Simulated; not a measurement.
# VF3: which magnetic order is lowest, part 2 of 3

Aim: find out whether VF3 carries moments, and which collinear order costs least.

Plane-wave spin-polarised DFT; first run at PBEsol with U = 3.2 eV on V d; each input names its own settings.

So far, largest site moment (μB): step 2 (order 1, typed as ferro ++) 1.53.

**3. Order 2, typed as antiferro +−**

Level of this step: PBEsol with U = 3.2 eV on V d; plane-wave spin-polarised DFT, collinear, default PAW files, self-consistent single point.

Now an order with opposed moments, at the same cutoff and smearing.

The shells start from the occupation matrices of the lowest run so far, in the hope that the orders share one orbital state.

Input file input.yaml:

```yaml
crystal:
  lattice:
    - [2.584, 1.4918730956, 4.4793333333]
    - [-2.584, 1.4918730956, 4.4793333333]
    - [0.0, -2.9837461912, 4.4793333333]
  atoms:
    - { symbol: V, position: [0.0, 0.0, 0.0], spin: 2.0 }
    - { symbol: V, position: [0.5, 0.5, 0.5], spin: -2.0 }
    - { symbol: F, position: [0.6501, 0.8499, 0.25] }
    - { symbol: F, position: [0.25, 0.6501, 0.8499] }
    - { symbol: F, position: [0.8499, 0.25, 0.6501] }
    - { symbol: F, position: [0.3499, 0.1501, 0.75] }
    - { symbol: F, position: [0.75, 0.3499, 0.1501] }
    - { symbol: F, position: [0.1501, 0.75, 0.3499] }
magnetization:
  spin_polarized: true
kpoints:
  mp_grid: { grid: [6, 6, 6] }
hamiltonian:
  xc: pbesol
  hubbard:
    occupation_matrices:
      a0_more:
        matrix:
          - [0.121, 0.0, 0.0, 0.0, 0.0]
          - [0.0, 0.539, 0.0, -0.3009, -0.2429]
          - [0.0, 0.0, 0.539, -0.2429, 0.3009]
          - [0.0, -0.3009, -0.2429, 0.6543, 0.0]
          - [0.0, -0.2429, 0.3009, 0.0, 0.6543]
      a0_less:
        matrix:
          - [0.0854, 0.0, 0.0, 0.0, 0.0]
          - [0.0, 0.1396, 0.0, 0.0369, 0.0315]
          - [0.0, 0.0, 0.1396, 0.0315, -0.0369]
          - [0.0, 0.0369, 0.0315, 0.1004, 0.0]
          - [0.0, 0.0315, -0.0369, 0.0, 0.1004]
      a1_more:
        matrix:
          - [0.121, 0.0, 0.0, 0.0, 0.0]
          - [0.0, 0.539, 0.0, 0.3009, -0.2429]
          - [0.0, 0.0, 0.539, -0.2429, -0.3009]
          - [0.0, 0.3009, -0.2429, 0.6543, 0.0]
          - [0.0, -0.2429, -0.3009, 0.0, 0.6543]
      a1_less:
        matrix:
          - [0.0854, 0.0, 0.0, 0.0, 0.0]
          - [0.0, 0.1396, 0.0, -0.0369, 0.0315]
          - [0.0, 0.0, 0.1396, 0.0315, 0.0369]
          - [0.0, -0.0369, 0.0315, 0.1004, 0.0]
          - [0.0, 0.0315, 0.0369, 0.0, 0.1004]
    sites:
      - { site: 0, l: d, u_eff: 3.2, starting_ns: [{ spin: up, occupation_matrix: a0_more }, { spin: down, occupation_matrix: a0_less }] }
      - { site: 1, l: d, u_eff: 3.2, starting_ns: [{ spin: up, occupation_matrix: a1_less }, { spin: down, occupation_matrix: a1_more }] }
    projectors: ortho-atomic
scf:
  occupations: { method: fermi_dirac, width: 0.02 }
  lower_state_search: "off"
checkpoint:
  write: ground.run
  compress: false
  write_wavefunctions: false
  write_every: 100000
output:
  write_density: true
  write_potential: true
  elf: true
  volumetric_format: npy
```

Launch:

```console
$ dft run input.yaml --threads 4 --pin off --max-ram 8192MiB --backend cpu --events-out ev --progress --plain --runs-dir out
```

Numbers of over 12 decimals in the logs are rounded to 6 here.

Log:

```text
[...]
Crystal: 8 atoms, lattice volume = 103.607 Å³
Basis set: ecut = 420 eV, 2001 PW (Γ)
Bands: 44, of which v1, the nominal top of the filled ones, is band 34 counted from 1 (33 counted from 0)
Symmetry: 6 space group operations
[...]
k-points: 40 of 216
[...]
Starting moments: Σ|m| = 4 μB on 2 of 8 sites
Starting magnetic order: altermagnet, g-wave, bulk spin-momentum locking; spin-degenerate planes through Γ normal to [0 1 -1], [1 -1 0], [1 0 -1] of the run's lattice
[...]
SCF iter   1: F=—  HF=-10582.343918 eV  |F-HF|=—  |Δ(HF+E_count)|=         —  Δρ=1.17e-1 (↑1.17e-1 ↓1.17e-1)  dr2=5.70e1  dr2_m=4.90e-1  M=-0.000 μB ∫|m|=4.379 μB  β_m=1.00  ethr=3.10e-3  ⟨swp⟩=6.2  Hψ=12196  notcnv=0  defer=30
[...]
SCF iter  12: F=-10575.644858 eV  HF=-10575.644858 eV  |F-HF|=4.74e-8  |Δ(HF+E_count)|=   5.64e-7  Δρ=6.10e-6 (↑6.10e-6 ↓6.10e-6)  dr2=6.30e-8  dr2_m=1.00e-8  M=0.000 μB ∫|m|=4.005 μB  ethr=1.47e-10  ⟨swp⟩=10.0  Hψ=11373  notcnv=0
SCF 1 converged in 12 iterations: F = -10575.644858 eV  dr2 = 6.30e-8
[...]
SCF converged after 12 iterations
Magnetization: 0.0000 μB (34.0000 up, 34.0000 down)
Absolute magnetization: 4.0043 μB (∫|ρ↑−ρ↓|, with the PAW one-centre terms)
[...]
Per-site moments (μB) at R_I (Å): [(1.508418, 0.798404), (-1.508418, 0.798404), (1.476084775803584e-9, 0.798404), (1.4760847723293725e-9, 0.798404), (1.4760848793537324e-9, 0.798404), (1.4760848916836205e-9, 0.798404), (1.4760848010940092e-9, 0.798404), (1.476084863306958e-9, 0.798404)]
Free energy (F): -10575.644858 eV
[...]
Internal energy: -10575.644858 eV  (E = F + TS)
E sigma→0 (E₀):  -10575.644858 eV
Fermi energy:    5.114886 eV
[...]
--- Specified on-site occupations, and those of the state reported ---
  electrons in the specified blocks: 6.1460 specified, 6.1484 found
  site 0 (l=d) ↑: largest change of an orbital's occupation 0.0192; electrons 2.5076 specified, 2.4883 found; spectral distance 0.0144
  site 1 (l=d) ↓: largest change of an orbital's occupation 0.0192; electrons 2.5076 specified, 2.4883 found; spectral distance 0.0144
[...]
--- Band table (eV; the first three rows and the last of 80) ---
  k-point 0 ↑: bands = [... 30 lower, 1.3405, 1.3405, 3.6572, 3.6572, 6.1786, 7.5735, 7.5735, 7.7985, ... 6 higher]
  k-point 1 ↑: bands = [... 30 lower, 1.3227, 1.3403, 3.7147, 3.7429, 6.2443, 7.7226, 7.7428, 7.7552, ... 6 higher]
  k-point 2 ↑: bands = [... 30 lower, 1.2542, 1.2932, 3.8161, 3.8921, 6.3802, 7.6493, 8.1119, 8.1607, ... 6 higher]
  k-point 39 ↓: bands = [... 30 lower, 1.1273, 1.1273, 3.9669, 3.9669, 6.4334, 7.5727, 8.4410, 8.4410, ... 6 higher]
Occupation matrices written to <dir>
```

Run time: 8.5 s. Hardware: 4 threads of Arm Neoverse V1, shared host; peak memory 0.64 GiB.

Site moment by atom:

| atom | site moment (μB) |
| --- | --- |
| V1 | 1.51 |
| V2 | -1.51 |
| F3 | 0.00 |
| F4 | 0.00 |
| F5 | 0.00 |
| F6 | 0.00 |
| F7 | 0.00 |
| F8 | 0.00 |

The run ends antiferromagnetic, with moments up to 1.51 μB, 0.140 meV an atom below the first run in free energy.

Spin density in the ac plane of the conventional cell at fractional y = 0.000, with atoms of V and F within 0.2 Å of it.

Ten even steps from '0' (-1.6 e/Å³) to '9' (1.7 e/Å³), each cell a mean:
```
12444444444442
44444444444444
44444444444444
44444444444444
44444444444444
44444444444444
44444444444444
44444444444444
44444444444444
44444444444444
55544444444445
98554444444558
75544444444567
44444444444455
44444444444444
44444444444444
44444444444444
44444444444444
44444444444444
44444444444444
44444444444444
44444444444444
44444444444444
02444444444420
```
Columns run along a (5.2 Å), rows up along c (13.4 Å), edges of the conventional cell, whose origin can differ from the input's. Atoms in or near the plane, at fractional coordinates: V at (0.00, 0.50), V at (0.00, 0.00), F at (0.40, 0.75), F at (0.60, 0.25).

Valence density in the ac plane of the conventional cell at fractional y = 0.000, with atoms of V and F within 0.2 Å of it. It is the smooth field of the valence electrons, not physical close to the nuclei.

Ten steps, logarithmic in the rise over the least value, from '_' (0 e/Å³) to '@' (12 e/Å³), each cell a mean:
```
@@##==..______..::====--**%%
----::..______::++%%%%++----
__......______::++####++::..
__________........::::..____
______..--++==::..__________
______--##@@%%++::__________
______::**%%%%++::__________
______..::----::..__________
______________..::====::..__
........______::++%%%%++::..
++==::..______::++####++--++
@@%%==....______..::----**@@
@@##======--..______..::**%%
----==##%%##--..____....::--
__..--**##**--..______....__
____..::::::........________
__________..::==++==::______
__________..==##@@%%++..____
__________..--##%%##==..____
__________....::--::..______
____..--==--....____________
....==##%%##--..____........
++====**##**--..____..::--++
@@%%==----::..______..--**@@
```
Columns run along a (5.2 Å), rows up along c (13.4 Å), edges of the conventional cell, whose origin can differ from the input's. Atoms in or near the plane, at fractional coordinates: V at (0.00, 0.50), V at (0.00, 0.00), F at (0.40, 0.75), F at (0.60, 0.25).

ELF in the ac plane of the conventional cell at fractional y = 0.000, with atoms of V and F within 0.2 Å of it. It is the smooth field of the valence electrons, not physical close to the nuclei.

Values, 24 rows by 14 columns, each cell a mean:
```
0.69 0.67 0.32 0.08 0.05 0.03 0.02 0.19 0.49 0.62 0.54 0.26 0.33 0.65
0.17 0.15 0.12 0.10 0.06 0.02 0.06 0.47 0.78 0.79 0.76 0.68 0.28 0.15
0.02 0.04 0.07 0.08 0.05 0.02 0.05 0.34 0.71 0.79 0.79 0.74 0.39 0.06
0.01 0.01 0.02 0.03 0.07 0.12 0.11 0.08 0.23 0.43 0.49 0.36 0.14 0.02
0.00 0.01 0.07 0.30 0.55 0.65 0.62 0.40 0.14 0.05 0.05 0.03 0.01 0.00
0.00 0.03 0.28 0.67 0.80 0.65 0.70 0.75 0.40 0.07 0.01 0.00 0.00 0.00
0.00 0.02 0.22 0.60 0.78 0.73 0.74 0.70 0.34 0.05 0.01 0.00 0.00 0.00
0.00 0.01 0.03 0.16 0.38 0.50 0.45 0.25 0.09 0.09 0.12 0.08 0.02 0.01
0.01 0.02 0.03 0.03 0.04 0.05 0.05 0.12 0.38 0.60 0.65 0.51 0.23 0.03
0.02 0.05 0.08 0.10 0.06 0.02 0.06 0.43 0.77 0.79 0.78 0.76 0.40 0.06
0.34 0.30 0.17 0.09 0.05 0.02 0.05 0.42 0.75 0.79 0.76 0.58 0.23 0.29
0.72 0.72 0.33 0.08 0.08 0.06 0.02 0.10 0.32 0.44 0.36 0.18 0.43 0.71
0.69 0.50 0.20 0.44 0.61 0.58 0.34 0.06 0.02 0.04 0.06 0.16 0.55 0.71
0.16 0.17 0.52 0.76 0.76 0.81 0.66 0.18 0.02 0.04 0.09 0.11 0.14 0.16
0.03 0.20 0.63 0.79 0.79 0.77 0.53 0.13 0.03 0.03 0.07 0.08 0.05 0.03
0.01 0.07 0.27 0.46 0.47 0.33 0.12 0.08 0.12 0.10 0.04 0.02 0.02 0.01
0.00 0.01 0.02 0.04 0.05 0.07 0.27 0.55 0.66 0.62 0.42 0.14 0.02 0.00
0.00 0.00 0.00 0.01 0.02 0.21 0.64 0.76 0.64 0.76 0.77 0.46 0.10 0.01
0.00 0.00 0.00 0.01 0.02 0.17 0.57 0.76 0.70 0.77 0.72 0.39 0.08 0.00
0.00 0.01 0.05 0.11 0.11 0.07 0.16 0.38 0.49 0.45 0.25 0.07 0.01 0.00
0.02 0.11 0.40 0.61 0.64 0.50 0.22 0.06 0.06 0.04 0.03 0.03 0.03 0.02
0.03 0.20 0.65 0.79 0.77 0.80 0.62 0.16 0.02 0.04 0.09 0.09 0.06 0.03
0.32 0.22 0.40 0.73 0.77 0.79 0.61 0.16 0.02 0.03 0.08 0.12 0.24 0.33
0.72 0.60 0.22 0.27 0.43 0.41 0.20 0.03 0.05 0.09 0.08 0.17 0.59 0.74
```
Columns run along a (5.2 Å), rows up along c (13.4 Å), edges of the conventional cell, whose origin can differ from the input's. Atoms in or near the plane, at fractional coordinates: V at (0.00, 0.50), V at (0.00, 0.00), F at (0.40, 0.75), F at (0.60, 0.25).

**4. Run 3 (antiferro q=(0,1/2,1/2) +−−+)**

Wavevectors q are in fractions of the reciprocal vectors of the first cell as typed.

The shells start from the occupation matrices of the lowest run so far, in the hope that the orders share one orbital state.

The cell is doubled to 16 atoms to hold this order.

Input file input.yaml:

```yaml
crystal:
  lattice:
    - [2.584, 1.4918730956, 4.4793333333]
    - [-5.168, 2.9837461912, 8.9586666666]
    - [-2.584, -1.4918730956, 8.9586666666]
  atoms:
    - { symbol: V, position: [0.0, 0.0, 0.0], spin: 2.0 }
    - { symbol: V, position: [0.0, 0.5, 0.0], spin: -2.0 }
    - { symbol: V, position: [0.5, 0.0, 0.5], spin: -2.0 }
    - { symbol: V, position: [0.5, 0.5, 0.5], spin: 2.0 }
    - { symbol: F, position: [0.6501, 0.29995, 0.25] }
    - { symbol: F, position: [0.6501, 0.79995, 0.25] }
    - { symbol: F, position: [0.25, 0.9001, 0.8499] }
    - { symbol: F, position: [0.25, 0.4001, 0.8499] }
    - { symbol: F, position: [0.8499, 0.79995, 0.6501] }
    - { symbol: F, position: [0.8499, 0.29995, 0.6501] }
    - { symbol: F, position: [0.3499, 0.70005, 0.75] }
    - { symbol: F, position: [0.3499, 0.20005, 0.75] }
    - { symbol: F, position: [0.75, 0.0999, 0.1501] }
    - { symbol: F, position: [0.75, 0.5999, 0.1501] }
    - { symbol: F, position: [0.1501, 0.20005, 0.3499] }
    - { symbol: F, position: [0.1501, 0.70005, 0.3499] }
magnetization:
  spin_polarized: true
kpoints:
  mp_grid: { grid: [6, 3, 6] }
hamiltonian:
  xc: pbesol
  hubbard:
    occupation_matrices:
      a0_more:
        matrix:
          - [0.1096, 0.0, 0.0, 0.0, 0.0]
          - [0.0, 0.5393, 0.0, -0.3144, -0.2324]
          - [0.0, 0.0, 0.5393, -0.2324, 0.3144]
          - [0.0, -0.3144, -0.2324, 0.6501, 0.0]
          - [0.0, -0.2324, 0.3144, 0.0, 0.6501]
      a0_less:
        matrix:
          - [0.0916, 0.0, 0.0, 0.0, 0.0]
          - [0.0, 0.1442, 0.0, 0.0339, 0.0341]
          - [0.0, 0.0, 0.1442, 0.0341, -0.0339]
          - [0.0, 0.0339, 0.0341, 0.1029, 0.0]
          - [0.0, 0.0341, -0.0339, 0.0, 0.1029]
      a1_more:
        matrix:
          - [0.1096, 0.0, 0.0, 0.0, 0.0]
          - [0.0, 0.5393, 0.0, 0.3144, -0.2324]
          - [0.0, 0.0, 0.5393, -0.2324, -0.3144]
          - [0.0, 0.3144, -0.2324, 0.6501, 0.0]
          - [0.0, -0.2324, -0.3144, 0.0, 0.6501]
      a1_less:
        matrix:
          - [0.0916, 0.0, 0.0, 0.0, 0.0]
          - [0.0, 0.1442, 0.0, -0.0339, 0.0341]
          - [0.0, 0.0, 0.1442, 0.0341, 0.0339]
          - [0.0, -0.0339, 0.0341, 0.1029, 0.0]
          - [0.0, 0.0341, 0.0339, 0.0, 0.1029]
    sites:
      - { site: 0, l: d, u_eff: 3.2, starting_ns: [{ spin: up, occupation_matrix: a0_more }, { spin: down, occupation_matrix: a0_less }] }
      - { site: 1, l: d, u_eff: 3.2, starting_ns: [{ spin: up, occupation_matrix: a0_less }, { spin: down, occupation_matrix: a0_more }] }
      - { site: 2, l: d, u_eff: 3.2, starting_ns: [{ spin: up, occupation_matrix: a1_less }, { spin: down, occupation_matrix: a1_more }] }
      - { site: 3, l: d, u_eff: 3.2, starting_ns: [{ spin: up, occupation_matrix: a1_more }, { spin: down, occupation_matrix: a1_less }] }
    projectors: ortho-atomic
scf:
  occupations: { method: fermi_dirac, width: 0.02 }
  lower_state_search: "off"
checkpoint:
  write: ground.run
  compress: false
  write_wavefunctions: false
  write_every: 100000
```

Log:

```text
[...]
Free energy (F): -21151.290756 eV
[...]
Internal energy: -21151.290756 eV  (E = F + TS)
E sigma→0 (E₀):  -21151.290756 eV
Fermi energy:    5.173363 eV
[...]
--- Specified on-site occupations, and those of the state reported ---
  electrons in the specified blocks: 12.2968 specified, 12.2966 found
[...]
Occupation matrices written to <dir>
[key lines of the parts left out:]
SCF converged after 29 iterations
Magnetization: 0.0000 μB (68.0000 up, 68.0000 down)
```

It took 45 s on 4 threads; peak memory 1.5 GiB.

Site moment by atom:

| atom | site moment (μB) |
| --- | --- |
| V1 | 1.53 |
| V2 | -1.53 |
| V3 | -1.53 |
| V4 | 1.53 |
| F5 | -0.01 |
| F6 | 0.01 |
| F7 | 0.00 |
| F8 | 0.00 |
| F9 | -0.01 |
| F10 | 0.01 |
| F11 | -0.01 |
| F12 | 0.01 |
| F13 | 0.00 |
| F14 | 0.00 |
| F15 | -0.01 |
| F16 | 0.01 |

The run ends antiferromagnetic, with moments up to 1.53 μB, 0.205 meV an atom below the first run in free energy.

**5. Order 4, typed as antiferro q=(0,1/2,1/2) +−+−**

The density is converged from the given moments; the state reached depends on that start.

The shells start from the occupation matrices of the lowest run so far, in the hope that the orders share one orbital state.

This order needs a doubled cell of 16 atoms.

Input file input.yaml:

```yaml
crystal:
  lattice:
    - [2.584, 1.4918730956, 4.4793333333]
    - [-5.168, 2.9837461912, 8.9586666666]
    - [-2.584, -1.4918730956, 8.9586666666]
  atoms:
    - { symbol: V, position: [0.0, 0.0, 0.0], spin: 2.0 }
    - { symbol: V, position: [0.0, 0.5, 0.0], spin: -2.0 }
    - { symbol: V, position: [0.5, 0.0, 0.5], spin: 2.0 }
    - { symbol: V, position: [0.5, 0.5, 0.5], spin: -2.0 }
    - { symbol: F, position: [0.6501, 0.29995, 0.25] }
    - { symbol: F, position: [0.6501, 0.79995, 0.25] }
    - { symbol: F, position: [0.25, 0.9001, 0.8499] }
    - { symbol: F, position: [0.25, 0.4001, 0.8499] }
    - { symbol: F, position: [0.8499, 0.79995, 0.6501] }
    - { symbol: F, position: [0.8499, 0.29995, 0.6501] }
    - { symbol: F, position: [0.3499, 0.70005, 0.75] }
    - { symbol: F, position: [0.3499, 0.20005, 0.75] }
    - { symbol: F, position: [0.75, 0.0999, 0.1501] }
    - { symbol: F, position: [0.75, 0.5999, 0.1501] }
    - { symbol: F, position: [0.1501, 0.20005, 0.3499] }
    - { symbol: F, position: [0.1501, 0.70005, 0.3499] }
magnetization:
  spin_polarized: true
kpoints:
  mp_grid: { grid: [6, 3, 6] }
hamiltonian:
  xc: pbesol
  hubbard:
    occupation_matrices:
      a0_more:
        matrix:
          - [0.1356, 0.0069, 0.0775, -0.0652, 0.0637]
          - [0.0069, 0.5262, 0.0118, -0.3057, -0.2375]
          - [0.0775, 0.0118, 0.5421, -0.2337, 0.2991]
          - [-0.0652, -0.3057, -0.2337, 0.6388, 0.0167]
          - [0.0637, -0.2375, 0.2991, 0.0167, 0.6592]
      a0_less:
        matrix:
          - [0.087, 0.0015, -0.0008, 0.0012, -0.0015]
          - [0.0015, 0.1405, 0.002, 0.0366, 0.0325]
          - [-0.0008, 0.002, 0.1416, 0.0323, -0.0349]
          - [0.0012, 0.0366, 0.0323, 0.1004, 0.0002]
          - [-0.0015, 0.0325, -0.0349, 0.0002, 0.1028]
      a1_more:
        matrix:
          - [0.1356, 0.0705, -0.0328, 0.0878, -0.0246]
          - [0.0705, 0.5484, -0.001, 0.2991, -0.2375]
          - [-0.0328, -0.001, 0.5199, -0.2337, -0.3057]
          - [0.0878, 0.2991, -0.2337, 0.6396, 0.0172]
          - [-0.0246, -0.2375, -0.3057, 0.0172, 0.6584]
      a1_less:
        matrix:
          - [0.087, 0.0001, 0.0017, -0.0019, 0.0003]
          - [0.0001, 0.1431, 0.0005, -0.0353, 0.033]
          - [0.0017, 0.0005, 0.139, 0.0317, 0.0362]
          - [-0.0019, -0.0353, 0.0317, 0.102, 0.0011]
          - [0.0003, 0.033, 0.0362, 0.0011, 0.1011]
    sites:
      - { site: 0, l: d, u_eff: 3.2, starting_ns: [{ spin: up, occupation_matrix: a0_more }, { spin: down, occupation_matrix: a0_less }] }
      - { site: 1, l: d, u_eff: 3.2, starting_ns: [{ spin: up, occupation_matrix: a0_less }, { spin: down, occupation_matrix: a0_more }] }
      - { site: 2, l: d, u_eff: 3.2, starting_ns: [{ spin: up, occupation_matrix: a1_more }, { spin: down, occupation_matrix: a1_less }] }
      - { site: 3, l: d, u_eff: 3.2, starting_ns: [{ spin: up, occupation_matrix: a1_less }, { spin: down, occupation_matrix: a1_more }] }
    projectors: ortho-atomic
scf:
  occupations: { method: fermi_dirac, width: 0.02 }
  lower_state_search: "off"
checkpoint:
  write: ground.run
  compress: false
  write_wavefunctions: false
  write_every: 100000
```

Log:

```text
[...]
Free energy (F): -21151.289985 eV
[...]
Internal energy: -21151.289985 eV  (E = F + TS)
E sigma→0 (E₀):  -21151.289985 eV
Fermi energy:    5.167443 eV
[...]
--- Specified on-site occupations, and those of the state reported ---
  electrons in the specified blocks: 12.2966 specified, 12.2960 found
[...]
Occupation matrices written to <dir>
[key lines of the parts left out:]
SCF converged after 32 iterations
Magnetization: 0.0000 μB (68.0000 up, 68.0000 down)
```

It took 71 s on 4 threads; peak memory 1.9 GiB.

The run ends antiferromagnetic, with moments up to 1.52 μB, 0.157 meV an atom below the first run in free energy.

(Part 2 of 3 ends here.)

[Logs and program files are shortened in this print: banners, set-up blocks, solver, clock and traceback lines can be left out without a mark of their own.]

[Logs are printed without paths, hosts, clocks, repeated set-up lines and the standing remarks that a program may print on its own settings, such as how far it seeks lower states.]

[Hosts, paths, dates, database ids (printed as entryN), source tags and the programs' standing remarks are cut or masked in the printed files.]

[Where a cell is said to come from a database of computed structures, the database is the Materials Project.]
